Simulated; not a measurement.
**Bands by layer and vacuum level of monolayer HfNCl**

Aim: the bands that angle-resolved photoemission would see on monolayer HfNCl, and the vacuum level.

Method: DFT, PBEsol, plane-wave PAW, default files, scalar-relativistic, in the first sound run; inputs show where later runs differ.

Most raw output is cut from this account.

## 1. Set-up

The cell holds 6 atoms: 2 Cl, 2 Hf and 2 N. Its edges and angles: a = 3.565 Å, b = 3.565 Å, c = 21.205 Å, α = 90.0°, β = 90.0°, γ = 120.0°. It derives from HfNCl. How the cell was made: sheets cut from a layered crystal; 1 sheet. Regions: L1, 1 atom (1 Cl); L2, 2 atoms (1 N and 1 Hf); L3, 2 atoms (1 Hf and 1 N); rest, 1 atom (1 Cl). Vacuum lies along c.

## 2. Relaxing the atoms

Levels and vacuum steps follow bond lengths, so the atoms are relaxed first. A dispersion term is on.

File input.yaml:

```yaml
crystal:
  lattice:
    - [3.564586897, 0.0, 0.0]
    - [-1.782293448, 3.087022806, 0.0]
    - [0.0, 0.0, 21.2052067751]
  atoms:
    - { symbol: Cl, position: [0.333333333, 0.666666667, 0.646313281] }
    - { symbol: Hf, position: [0.666666667, 0.333333333, 0.561207377] }
    - { symbol: "N", position: [0.0, 0.0, 0.540272788] }
    - { symbol: "N", position: [0.666666667, 0.333333333, 0.459727212] }
    - { symbol: Hf, position: [0.0, 0.0, 0.438792623] }
    - { symbol: Cl, position: [0.333333333, 0.666666667, 0.353686719] }
kpoints:
  mp_grid: { grid: [6, 6, 1] }
scf:
  occupations: { method: fermi_dirac, width: 0.02 }
  n_extra_bands: 8
hamiltonian:
  xc: pbesol
  pseudopotentials: { kind: paw }
  dispersion: d3bj
output:
  forces: true
  write_potential: true
  volumetric_format: []
relax:
  f_tol: 0.03
  max_steps: 45
```

The run is started by

```
dft run input.yaml --threads 4 --pin off --max-ram 8192MiB --backend cpu --events-out ev --progress --plain --runs-dir out
```

It took 8.4 s on 4 threads of Arm Neoverse N1, shared host; peak memory 0.61 GiB; 31 s of CPU time.

Relaxation path:

```
step  energy less that of the first step (eV)  largest force component (eV/Å)
   1                                   0.0000                          0.1987
   2                                   0.0032                          0.2696
   3                                  -0.0070                          0.0309
   4                                  -0.0071                          0.0038
```

Relaxation step 2 was tried and not accepted.

The run keeps the 12 symmetry operations that it works with, so distortions that break them were not tested.

The atoms that moved most (Å):

```
atom     dx     dy      dz  length
 Cl6  0.000  0.000   0.035   0.035
 Cl1  0.000  0.000  -0.035   0.035
 Hf2  0.000  0.000  -0.010   0.010
 Hf5  0.000  0.000   0.010   0.010
```

The relaxed structure:

```xyz
6
Lattice="3.5646 0.0000 0.0000 -1.7823 3.0870 0.0000 0.0000 0.0000 21.2052" Properties=species:S:1:pos:R:3
Cl    0.0000    2.0580   13.6701
Hf    1.7823    1.0290   11.8910
N     0.0000    0.0000   11.4538
N     1.7823    1.0290    9.7514
Hf    0.0000    0.0000    9.3142
Cl    0.0000    2.0580    7.5351
```

A gap read on the k-mesh alone can miss the band edges.

Numbers from this step:

```yaml
free_energy: -34087.2930 eV
fermi_energy: 1.997 eV
symmetry_operations: 12
gap_on_the_k_mesh: 2.336 eV
ionisation_potential_upper_face: 6.678 eV
upper_vacuum_level_less_the_lowest_empty_level_kohn_sham_affinity: 4.341 eV
ionisation_potential_lower_face: 6.678 eV
```

The relaxation ends 1.2 meV an atom lower, with a largest force component of 0.0038 eV/Å.

## 3. Layer-resolved bands, DOS and potential

The main run: bands along the zone's path, the projected DOS and the planar potential.

File input.yaml:

```yaml
crystal:
  lattice:
    - [3.5645868965, -3.0e-10, 0.0]
    - [-1.782293448, 3.0870228065, 0.0]
    - [0.0, 0.0, 21.2052067751]
  atoms:
    - { symbol: Cl, position: [0.3333333333, 0.6666666667, 0.6446579535] }
    - { symbol: Hf, position: [0.6666666667, 0.3333333333, 0.5607575879] }
    - { symbol: "N", position: [0.0, 0.0, 0.5401408218] }
    - { symbol: "N", position: [0.6666666667, 0.3333333333, 0.4598591782] }
    - { symbol: Hf, position: [0.0, 0.0, 0.4392424121] }
    - { symbol: Cl, position: [0.3333333333, 0.6666666667, 0.3553420465] }
kpoints:
  mp_grid: { grid: [12, 12, 1] }
scf:
  occupations: { method: fermi_dirac, width: 0.02 }
  n_extra_bands: 8
hamiltonian:
  xc: pbesol
  pseudopotentials: { kind: paw }
output:
  forces: true
  write_potential: true
  volumetric_format: []
  efg: { contact_densities: true }
  dos:
    projected: true
    de: 0.05
    e_range: [-30, 12]
    method: { smearing: { sigma: 0.12, scheme: gaussian } }
  eigenstates:
    kpoints:
      - [0.33333333, 0.33333333, 0.0]
      - [0.31666667, 0.31666667, 0.0]
      - [0.3, 0.3, 0.0]
      - [0.28333333, 0.28333333, 0.0]
      - [0.26666667, 0.26666667, 0.0]
      - [0.25, 0.25, 0.0]
      # [... 40 more points ...]
      - [0.36666667, 0.26666667, 0.0]
      - [0.35, 0.3, 0.0]
    e_range: [-8.0, 6.0]
    unfold:
      supercell_matrix: [[1, 0, 0], [0, 1, 0], [0, 0, 1]]
      layers: { axis: 3, edges: [0.166709, 0.428344, 0.571656, 0.573002, 0.83329] }
```

Wall time 19 s (4 threads); peak memory 0.79 GiB.

Numbers from this step:

| Quantity | Value |
| --- | --- |
| free energy | -34086.1096 eV |
| Fermi energy | 2.016 eV |
| zero of energy | valence-band maximum |
| share of occupied states in no projected shell | 0.0029 of the occupied states in the window |

A(k,E), total over k along the path and E. Zero: valence-band maximum.

Ten even steps from '_' (0.06 eV⁻¹) to '@' (4.60 eV⁻¹), each cell a mean:
```
++++++====++++++++==--::::::----==++++======++++++====++++++
******++==::....--++++==----==++==::::==++**++++++**********
__....--==++++==----**######**==--------------==----::....__
____..::------====----------::--------==++======----::..____
::::::....::----==++************++++==::::::--::..__..::::::
______::..________....::::::....________________..::..______
::::::______________________________________________..::::::
____________________________________________________________
____________________________________________________________
____________________________________________________________
......__________..::::::::::::::..____________________......
..::::----::::::::..............::::::::----====++====::::..
------------::..::::--++**++==--::::::--====----::::::------
--==++****##%%%%%%%%@@##**##%%%%%%####++==--::::::--==++==--
++++====----====++++==--------++++==++**##%%##******====++++
==--::--====++**++==::......::==++**++====++##%%####**======
##%%@@%%##******++++##%%%%%%##++==++****++========++**##%%##
**++++++****++++**####%%@@%%####****++##%%##********####****
++++====++++======----......::--------................::==++
__........__________________________..::::::......::::::..__
__________________________________________....::....________
____________________________________________________________
```
Columns: k along the path (Å⁻¹) from 0 to 2.78; rows upwards: E (eV) from -6.52 to 6.26.

A(k,E), top over k along the path and E. Zero: valence-band maximum.

Ten even steps from '_' (0.01 eV⁻¹) to '@' (1.70 eV⁻¹), each cell a mean:
```
------------======----------------====----------------------
========--::....::====------====--::::--============++++====
____..::::------::::==++++++==--::::::::....::::::::..______
______......::::::::..::::::..::::::::::::::..........______
....______....::::------------------::........__________....
______________________........______________________________
____________________________________________________________
____________________________________________________________
____________________________________________________________
____________________________________________________________
__________________..............____________________________
________............__......__........................______
..................::--**##**==--::::........................
..::----====++**##%%@@##**##@@%%##**++--::::......::::::::..
------::::----==++++----::----++++====**######****++--::----
==--::--====++++==--::........--==++==----==++******++======
%%@@@@%%****++++----==++++++==----======----------==**##%%%%
======++++++==--------========------==**####**++++******++==
====------::::::::::....____..::::::..........::::......--==
____....______________________________........____....::..__
____________________________________________......__________
____________________________________________________________
```
Columns: k along the path (Å⁻¹) from 0 to 2.78; rows upwards: E (eV) from -6.52 to 6.26.

A(k,E), middle over k along the path and E. Zero: valence-band maximum.

Values in eV⁻¹, 12 rows by 16 columns, each cell a mean:
```
1.26 1.16 0.88 0.78 0.84 0.57 0.32 0.40 0.79 0.80 0.99 1.10 1.12 1.10 1.21 1.26
0.24 0.52 1.14 1.14 0.88 1.00 1.18 1.13 0.86 0.89 0.97 1.10 1.21 1.11 0.49 0.24
0.58 0.59 0.73 0.77 0.98 1.26 1.34 1.31 1.14 0.93 0.84 0.83 0.78 0.57 0.57 0.58
0.64 0.61 0.17 0.07 0.08 0.11 0.14 0.13 0.09 0.07 0.06 0.07 0.10 0.32 0.64 0.64
0.12 0.08 0.05 0.04 0.04 0.05 0.05 0.05 0.05 0.04 0.04 0.05 0.05 0.06 0.08 0.12
0.46 0.25 0.12 0.12 0.24 0.39 0.42 0.41 0.31 0.15 0.11 0.12 0.15 0.16 0.29 0.47
0.81 1.11 1.08 0.67 0.45 0.33 0.37 0.34 0.40 0.61 0.97 1.33 1.43 1.34 1.14 0.82
1.41 1.30 1.30 1.39 1.12 0.88 0.67 0.77 0.98 1.16 1.16 0.88 0.70 0.90 1.12 1.38
0.65 0.61 0.58 0.64 0.87 0.91 0.85 0.88 0.92 0.89 0.98 1.17 1.32 1.14 0.88 0.68
1.06 1.08 1.16 1.38 1.59 1.94 2.21 2.09 1.71 1.36 0.96 0.75 0.69 0.78 0.97 1.06
0.47 0.49 0.56 0.55 0.46 0.28 0.19 0.22 0.40 0.56 0.57 0.45 0.32 0.39 0.44 0.46
0.04 0.04 0.04 0.04 0.04 0.04 0.04 0.04 0.04 0.05 0.06 0.13 0.24 0.15 0.06 0.04
```
Columns: k along the path (Å⁻¹) from 0 to 2.78; rows upwards: E (eV) from -6.52 to 6.26.

Peaks of A(k,E) at the labelled points: for each region the eleven nearest the zero at most, each over 6 % of that point's highest, and the highest may be left out; weight and spread sum the levels within three half widths or 0.3 eV, so near peaks share levels. Peaks of the spectral function, the first 40 of 96 rows:

```
point  weight on  E (eV)  A (1/eV)  weight near the peak  rms spread of levels (eV)
    K      total   -4.52      4.51                     2                          0
    K      total   -3.64      5.75                     3                      0.075
    K      total   -3.06     4.743                     2                       0.02
    K      total    -2.2     4.578                     2                          0
    K      total   -1.28     4.447                     2                          0
    K      total    -0.1      2.25                     1                          0
    K      total    2.34     2.201                     1                          0
    K      total     3.6     2.219                     1                          0
    K      total    5.44     4.551                     2                          0
    K      total    5.94     2.965                     2                      0.163
    K      total    6.26     2.847                     2                      0.163
    K        top   -4.52     1.425                 0.634                          0
    K        top   -3.62     2.145                 0.965                      0.039
    K        top   -3.06     2.002                 0.876                       0.02
    K        top    -2.2     0.939                 0.394                          0
    K        top    -1.3     0.784                 0.347                          0
    K        top    2.34     0.247                 0.109                          0
    K        top     3.6     0.343                 0.152                          0
    K        top    5.44     1.264                  0.56                          0
    K        top    5.94     0.769                 0.539                      0.163
    K        top    6.26     0.782                 0.539                      0.163
    K     middle   -4.52     1.635                  0.72                          0
    K     middle   -3.78      2.16                  1.06                      0.061
    K     middle   -3.06     0.719                 0.239                       0.02
    K     middle    -2.2      2.68                 1.204                          0
    K     middle   -1.28     2.836                 1.285                          0
    K     middle    -0.1     1.996                 0.908                          0
    K     middle    2.34     1.675                 0.768                          0
    K     middle     3.6     1.493                 0.678                          0
    K     middle    5.44     1.989                 0.866                          0
    K     middle    5.94     1.398                 0.902                      0.163
    K     middle    6.26     1.255                 0.902                      0.163
    Γ      total      -4     6.478                     3                      0.035
    Γ      total    -3.4     6.073                     3                      0.057
    Γ      total   -2.24     2.487                     1                          0
    Γ      total   -1.28      8.26                     4                      0.032
    Γ      total       0      2.29                     1                          0
    Γ      total    3.46      4.61                     3                      0.198
    Γ      total    3.88     2.844                     3                      0.198
    Γ      total    4.66     4.976                     3                      0.134
```

The DOS has structure finer than the step of the table below, so its rows give means over 1 eV, whole bins alone (the curve runs from -16.9 to 5.71 eV). Peaks (eV: height): total -10.7: 112; Hf 4f -10.7: 111; Cl 3p -3.8: 4.87, -3.2: 4.37, -2.0: 3.65, -1.4: 3.65; N 2p -3.8: 2.94, -3.2: 2.12, -1.4: 2.82, -0.5: 3.34; Hf 5d 3.7: 3.56, 4.2: 2.87, 4.7: 3.46, 5.4: 3.76.

* holds the states left over by the projection beside any projected weight of its own. The DOS by E, zero at the valence-band maximum; means over each step; 7 of 9 lines; values in states/eV/cell:

```
E (eV)   total    Hf 4f    Cl 3p     N 2p   Hf 5d     N 2s    Hf 6s
   -16       0        0        0        0       0        0        0
   -15    1.40  0.00171  0.00711  0.00578  0.0364   0.0539    0.190
   -14    2.61  0.00575  0.00902  0.00679   0.172   0.0202   0.0688
   -13    2.76    0.158  0.00499   0.0171   0.435     1.67    0.225
   -12    1.23    0.103  0.00222  0.00156   0.259    0.806   0.0108
   -11    26.3     26.1  0.00821   0.0569  0.0453   0.0997   0.0162
   -10    1.67     1.57  0.00180  0.00402  0.0274   0.0573  0.00455
    -9       0        0        0        0       0        0        0
    -8       0        0        0        0       0        0        0
    -7       0        0        0        0       0        0        0
    -6  0.0487   1.3e-4   0.0117   0.0173  0.0134   2.9e-5  0.00548
    -5    1.73  0.00535    0.462    0.636   0.420  0.00599    0.156
    -4    6.13  0.00916     2.75     1.72    1.29   0.0526    0.155
    -3    5.40  0.00955     2.85     1.24    1.07   0.0390   0.0867
    -2    5.50   0.0181     3.13     1.60   0.606   0.0210   0.0364
    -1    3.62   0.0144     1.21     1.82   0.492  0.00530   0.0285
     0    1.57  0.00594    0.271     1.08   0.153  0.00233   0.0154
     1       0        0        0        0       0        0        0
     2   0.109        0  0.00645   0.0133  0.0860   3.4e-5   8.5e-4
     3   0.858   6.0e-4   0.0185    0.109   0.677  0.00345   0.0240
     4    3.36  0.00163    0.141    0.287    2.64   0.0287    0.108
     5    4.20  0.00140    0.288    0.274    3.09   0.0612    0.125
```

Sums over each group's atoms; a table of it gives point samples, which can step over narrow peaks. DOS of the group against E, zero at the valence-band maximum; 7 of 14 lines; values in states/eV:

```
E (eV)  layer 2: Hf 4f  layer 3: Hf 4f  layer 1: Cl 3p  other layers: Cl 3p  layer 2: N 2p  layer 3: N 2p  layer 2: Hf 5d
   -16               0               0               0                    0              0              0               0
   -15          6.4e-4          6.4e-4         0.00228              0.00228        0.00156        0.00156         0.00369
   -14          4.2e-4          4.2e-4          4.7e-4               4.7e-4         3.5e-4         3.5e-4          0.0135
   -13          0.0491          0.0491         0.00212              0.00212        0.00956        0.00956           0.158
   -12          4.1e-4          4.1e-4          8.9e-6               8.9e-6         5.9e-6         5.9e-6         0.00109
   -11            4.55            4.55         0.00112              0.00112         0.0117         0.0117         0.00159
   -10          1.5e-4          1.5e-4               0                    0              0              0          5.7e-6
    -9               0               0               0                    0              0              0               0
    -8               0               0               0                    0              0              0               0
    -7               0               0               0                    0              0              0               0
    -6               0               0          1.1e-5               1.1e-5         1.6e-5         1.6e-5          1.3e-5
    -5         0.00296         0.00296           0.231                0.231          0.334          0.334           0.219
    -4         0.00432         0.00432            1.69                 1.69          0.892          0.892           0.712
    -3         0.00596         0.00596            1.67                 1.67          0.764          0.764           0.647
    -2         0.00960         0.00960            1.76                 1.76          0.823          0.823           0.325
    -1         0.00483         0.00483           0.211                0.211          0.691          0.691           0.226
     0         0.00194         0.00194           0.100                0.100          0.384          0.384          0.0429
     1               0               0               0                    0              0              0               0
     2               0               0          2.1e-4               2.1e-4         3.4e-4         3.4e-4         0.00223
     3          3.4e-4          3.4e-4         0.00859              0.00859         0.0629         0.0629           0.325
     4          7.5e-4          7.5e-4          0.0699               0.0699          0.127          0.127            1.13
     5          5.1e-4          5.1e-4           0.113                0.113         0.0969         0.0969            1.36
```

This run's widths, added to any smearing of the DOS itself: Gaussian 0.45 eV, Lorentzian 0.1 eV. Table of intensity by binding energy, zero at the valence-band maximum; values in % of the maximum within 13 eV:

```
binding energy (eV)  21.2 eV  60 eV  900 eV  1486.7 eV  9251.7 eV
                 -1    0.700  0.310  0.0117     0.0130     0.0378
                  0     17.4   8.60  0.0817      0.103      0.542
                  1     40.5   17.5   0.233      0.311       1.68
                  2     74.1   26.9   0.549      0.678       2.97
                  3     78.2   26.9   0.607      0.823       4.68
                  4     88.5   31.5   0.662      0.919       5.63
                  5     23.4   9.16   0.194      0.275       2.00
                  6     1.27  0.535  0.0567     0.0610      0.149
                  7    0.391  0.235  0.0803     0.0817      0.110
                  8    0.224  0.248   0.149      0.150      0.171
                  9    0.148  0.470   0.386      0.387      0.409
                 10        -   4.47    4.25       4.26       4.33
                 11        -   43.5    43.7       43.7       43.6
                 12        -   3.83   0.869      0.908       1.67
                 13        -   11.4   0.836      0.984       4.54
                 14        -   7.06   0.530      0.796       8.31
                 15        -   4.17   0.309      0.463       5.17
                 16        -  0.188  0.0457     0.0504      0.188
```

Maxima picked by a test of local sharpness, so broad peaks and shoulders can be missing; peaks within 0.45 eV of a curve's cut are left out. Valence peaks, by row:

```
photon energy (eV)  binding energy (eV)  height (% of the maximum within 13 eV)  main shell  its share (%)
              21.2                 3.77                                     100       Cl 3p          43.61
              21.2                 3.27                                   88.61       Cl 3p          44.25
              21.2                 1.62                                   78.52       Cl 3p          47.73
              21.2                 0.47                                   42.98        N 2p           66.1
                60                14.37                                   18.84       Cl 3s          89.26
                60                12.57                                   19.17        N 2s          73.38
                60                10.67                                     100       Hf 4f          97.43
                60                 3.77                                   35.91        N 2p          46.46
                60                 1.57                                   30.17        N 2p          55.76
                60                 0.47                                    20.9        N 2p          81.91
               900                10.67                                     100       Hf 4f          99.94
              1487                10.67                                     100       Hf 4f          99.91
              9252                14.37                                   22.85       Cl 3s          93.19
              9252                12.62                                   6.453        N 2s          36.46
              9252                10.67                                     100       Hf 4f          99.31
              9252                 3.82                                   6.142       Hf 5d          67.48
```

(Continued in part 2 of 2.)

[Logs are printed without paths, hosts, clocks, repeated set-up lines and the standing remarks that a program may print on its own settings, such as how far it seeks lower states.]

[Hosts, paths, dates, database ids (printed as entryN), source tags and the programs' standing remarks are cut or masked in the printed files.]

[Maps of the electrostatic potential energy from the program leave out the sawtooth potential of an applied field or a dipole correction, so their vacuum need not be flat; work functions include it.]
